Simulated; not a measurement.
# Heat capacity, zero-point energy and entropy of bcc lithium from moments of its phonon spectrum

I want the vibrational thermodynamics of lithium metal without carrying a whole phonon spectrum about. The entropy enters the temperature dependence of a lithium electrode's potential, and the atoms are light enough for quantum corrections to matter well above room temperature. Can one characteristic temperature serve for the heat capacity at 150 K, the zero-point energy and the entropy at 450 K, just below melting? I check the hand estimates against sums over the full computed spectrum.

## One temperature from the second moment

I treat the lattice as harmonic at fixed volume. With $x=\hbar\omega/k_BT$, each mode contributes

$$C=k_B\frac{x^2e^x}{(e^x-1)^2}=k_B\left(1-\frac{x^2}{12}+\dots\right).$$

The first quantum correction contains only $\langle\omega^2\rangle$, so I match that moment. The Debye shape, $g\propto\omega^2$ up to $\omega_D$, has $\langle\omega^2\rangle=\tfrac35\omega_D^2$ and $\langle\omega\rangle=\tfrac34\omega_D$. The first relation defines $\Theta_2=\hbar\omega_D/k_B$.

| quantity | symbol | value | unit | origin |
| --- | --- | --- | --- | --- |
| Debye temperature that reproduces the mean square frequency of the computed spectrum | $\Theta_2$ | 426.0 | K | computed [1] |
| geometric mean frequency of the spectrum | $\tilde\nu_{\log}$ | 196.0 | cm⁻¹ | computed [1] |
| temperature for the heat capacity | $T$ | 150 | K | chosen condition |
| temperature for the entropy | $T'$ | 450 | K | chosen condition |
| arithmetic mean frequency of the spectrum | $\langle\tilde\nu\rangle$ | 215.2 | cm⁻¹ | computed [1] |
| highest frequency of the spectrum | $\tilde\nu_{\max}$ | 330.6 | cm⁻¹ | computed [1] |

[1] Computed: unnamed code, DFT PBE, scalar-relativistic, plane waves, PAW; PAW set soft_1.

Constants: $R$ = 8.3145 J/(mol K); $k_B$ = 8.6173×10⁻⁵ eV/K; $hc/k_B$ = 1.4388 K per cm⁻¹.

The moments come from this phonon run:

The runs behind the computed values (settings):

| task | program | k mesh | q mesh or supercell | cutoff | occupations | volume an atom (Å³) | gap on the mesh (eV) |
| --- | --- | --- | --- | --- | --- | --- | --- |
| phonons by linear response | unnamed code | 24×24×24 | 6×6×6 | 420 eV | methfessel-paxton 0.2 eV | 20.247 | none |

## Heat capacity at 150 K

Replacing the true spectrum by the Debye shape gives

$$C_D=\frac{9R}{x_D^3}\,I,\qquad I=\int_0^{x_D}\frac{t^4e^t}{(e^t-1)^2}\,dt,$$

$$x_D=\frac{\Theta_2}{T}=\frac{426.0\ \text{K}}{150\ \text{K}}=2.840.$$

This is far enough from the classical limit for the shape to count. I do the integral by Simpson's rule with eight intervals of width 0.3550. The integrand goes as $t^2$ near zero, so its first entry vanishes.

Integrand t⁴eᵗ/(eᵗ − 1)² at 9 even points from 0 to the upper limit (arithmetic):

| t | integrand | Simpson weight |
| --- | --- | --- |
| 0 | 0 | 1 |
| 0.3550 | 0.1247 | 4 |
| 0.7100 | 0.4834 | 2 |
| 1.065 | 1.033 | 4 |
| 1.420 | 1.709 | 2 |
| 1.775 | 2.439 | 4 |
| 2.130 | 3.150 | 2 |
| 2.485 | 3.781 | 4 |
| 2.840 | 4.287 | 1 |

A third of the step times the weighted sum of the integrand gives $I=5.264$, and

$$C_D=\frac{9\times8.3145\times5.264}{2.840^3}=17.20\ \text{J/(mol K)}.$$

To see how much the shape matters, I put all modes at one frequency with the same $\langle\omega^2\rangle$:

$$x_E=\sqrt{3/5}\times2.840=2.200,$$

$$C_E=3R\frac{x_E^2e^{x_E}}{(e^{x_E}-1)^2}=\frac{3\times8.3145\times2.200^2\times9.025}{64.40}=16.92\ \text{J/(mol K)}.$$

This Einstein value is a lower bound. The product formula for the hyperbolic sine gives

$$\frac{C}{k_B}=\frac{(x/2)^2}{\sinh^2(x/2)}=\prod_{n=1}^{\infty}\left(1+\frac{x^2}{4\pi^2n^2}\right)^{-2}.$$

Every factor is positive, decreasing and convex in $x^2$, and so is the product. Spreading the values of $\omega^2$ about a fixed mean can therefore only raise the heat capacity.

## Zero-point energy

Three modes an atom, each with $\tfrac12\hbar\omega$, give $\tfrac32\hbar\langle\omega\rangle$. I now take the mean frequency from the Debye shape, although only the second moment was matched:

$$Z=\tfrac98k_B\Theta_2=\tfrac98\times8.6173\times10^{-5}\ \tfrac{\text{eV}}{\text{K}}\times426.0\ \text{K}\times10^3\ \tfrac{\text{meV}}{\text{eV}}=41.30\ \text{meV}.$$

That step can be tested. The Debye cut-off in wavenumbers is

$$\tilde\nu_D=\frac{426.0\ \text{K}}{1.4388\ \text{K cm}}=296.1\ \text{cm}^{-1}.$$

The computed spectrum reaches 330.6 cm⁻¹, beyond this cut-off, yet its mean is lower than the Debye shape requires: $215.2/296.1=0.727$ instead of 0.75.

## Entropy at 450 K

Integrating $C/T$, with the constant fixed by the classical oscillator, gives

$$S=3R\left[1+\ln\frac{k_BT'}{\hbar\omega_{\log}}+\frac{\langle x^2\rangle}{24}-\dots\right].$$

I stop here because even the highest mode has $x$ of only about 1 at this temperature. The next term, $-\langle x^4\rangle/960$, amounts to roughly 0.01 J/(mol K). By the definition of $\Theta_2$, the second moment is

$$\langle x^2\rangle=0.6\left(\frac{426.0}{450}\right)^2=0.5377,\qquad\frac{\langle x^2\rangle}{24}=0.02240,$$

so that

$$S=3\times8.3145\left[1+\ln\frac{450}{1.4388\times196.0}+0.02240\right]=37.16\ \text{J/(mol K)}.$$

This is no longer a one-parameter estimate, since it uses $\omega_{\log}$ as well as $\Theta_2$. For a Debye spectrum $\langle\ln\omega\rangle=\ln\omega_D-\tfrac13$, so the Debye temperature that gives the right logarithm is

$$\Theta_0=e^{1/3}\times1.4388\times196.0=393.6\ \text{K}.$$

Using $\Theta_2$ in the logarithm instead, about 8 % higher, would lower the entropy by $3R\times0.08$, or roughly 2 J/(mol K). Using $\Theta_0$ throughout would change only the small correction term, by about 0.1 J/(mol K).

## Against the full spectrum

| quantity | estimate | reference | unit | estimate less reference |
| --- | --- | --- | --- | --- |
| Debye heat capacity at 150 K, against the sum over the full harmonic spectrum | 17.20 | 17.45 (a) | J/(mol K) | −0.25 (−1.4 %) |
| Einstein heat capacity at 150 K, against the sum over the full harmonic spectrum | 16.92 | 17.45 (a) | J/(mol K) | −0.53 (−3.0 %) |
| zero-point energy an atom, against the sum over the full harmonic spectrum | 41.30 | 40.02 (a) | meV | +1.3 (+3.2 %) |
| entropy at 450 K, against the sum over the full harmonic spectrum | 37.16 | 37.15 (a) | J/(mol K) | +0.010 (+0.0 %) |

(a) Full calculation, as in [1].

The reference sums use the same computed spectrum as my moments, so the comparison tests the assumed shape and not the density functional.

The zero-point miss is fully accounted for. The energy is linear in the mean frequency, and 0.75 exceeds 0.727 by about 3 %. The same lower mean at equal $\langle\omega^2\rangle$ shows that lithium's spectrum is broader than Debye's, because the variance is $\langle\omega^2\rangle-\langle\omega\rangle^2$. I argue that this breadth also explains the heat capacities: the Einstein model has no spread and falls lowest, while the Debye model has some spread but too little. The full calculation shows a soft transverse branch along [110], with less than a third of the sound speed of the other transverse branch in that direction. It adds weight at low frequency, in line with $\Theta_0<\Theta_2$.

The entropies agree, but the two moments already hold nearly the whole answer, so this confirms the short series and not a one-parameter model. With $\Theta_2$ alone the entropy would be about 5 % too low. One temperature from the second moment thus serves to 1.4 % for the heat capacity at 150 K and about 3 % for the zero-point energy; for the entropy I would use $\Theta_0$.

I would not take $\Theta_2$ to much lower temperatures, where the sound velocities set the heat capacity and the metal itself leaves the bcc structure. Near melting, the harmonic, fixed-volume picture is the greater concern for a measured entropy. A uniform 3 % error in the frequencies would shift $S$ by about 0.7 J/(mol K), and thermal expansion softens the modes and so raises the entropy.

Wall times in the study that this comes from, which may hold more runs than are used here (PBE, Li, 1 atom, cutoff 420 eV), all on 1 × NVIDIA GB200 (shared by up to 2 runs) with 16 threads of Arm Neoverse V2, shared host:

| run | k-mesh | q-mesh | dense mesh | wall time |
| --- | --- | --- | --- | --- |
| cell relaxation | 12×12×12 | – | – | 1.8 s |
| DFPT phonons and electron-phonon coupling | 24×24×24 | 6×6×6 | 40×40×40 | 1.8 min |

[Starting structures of one or more of these runs were taken from the Crystallography Open Database.]
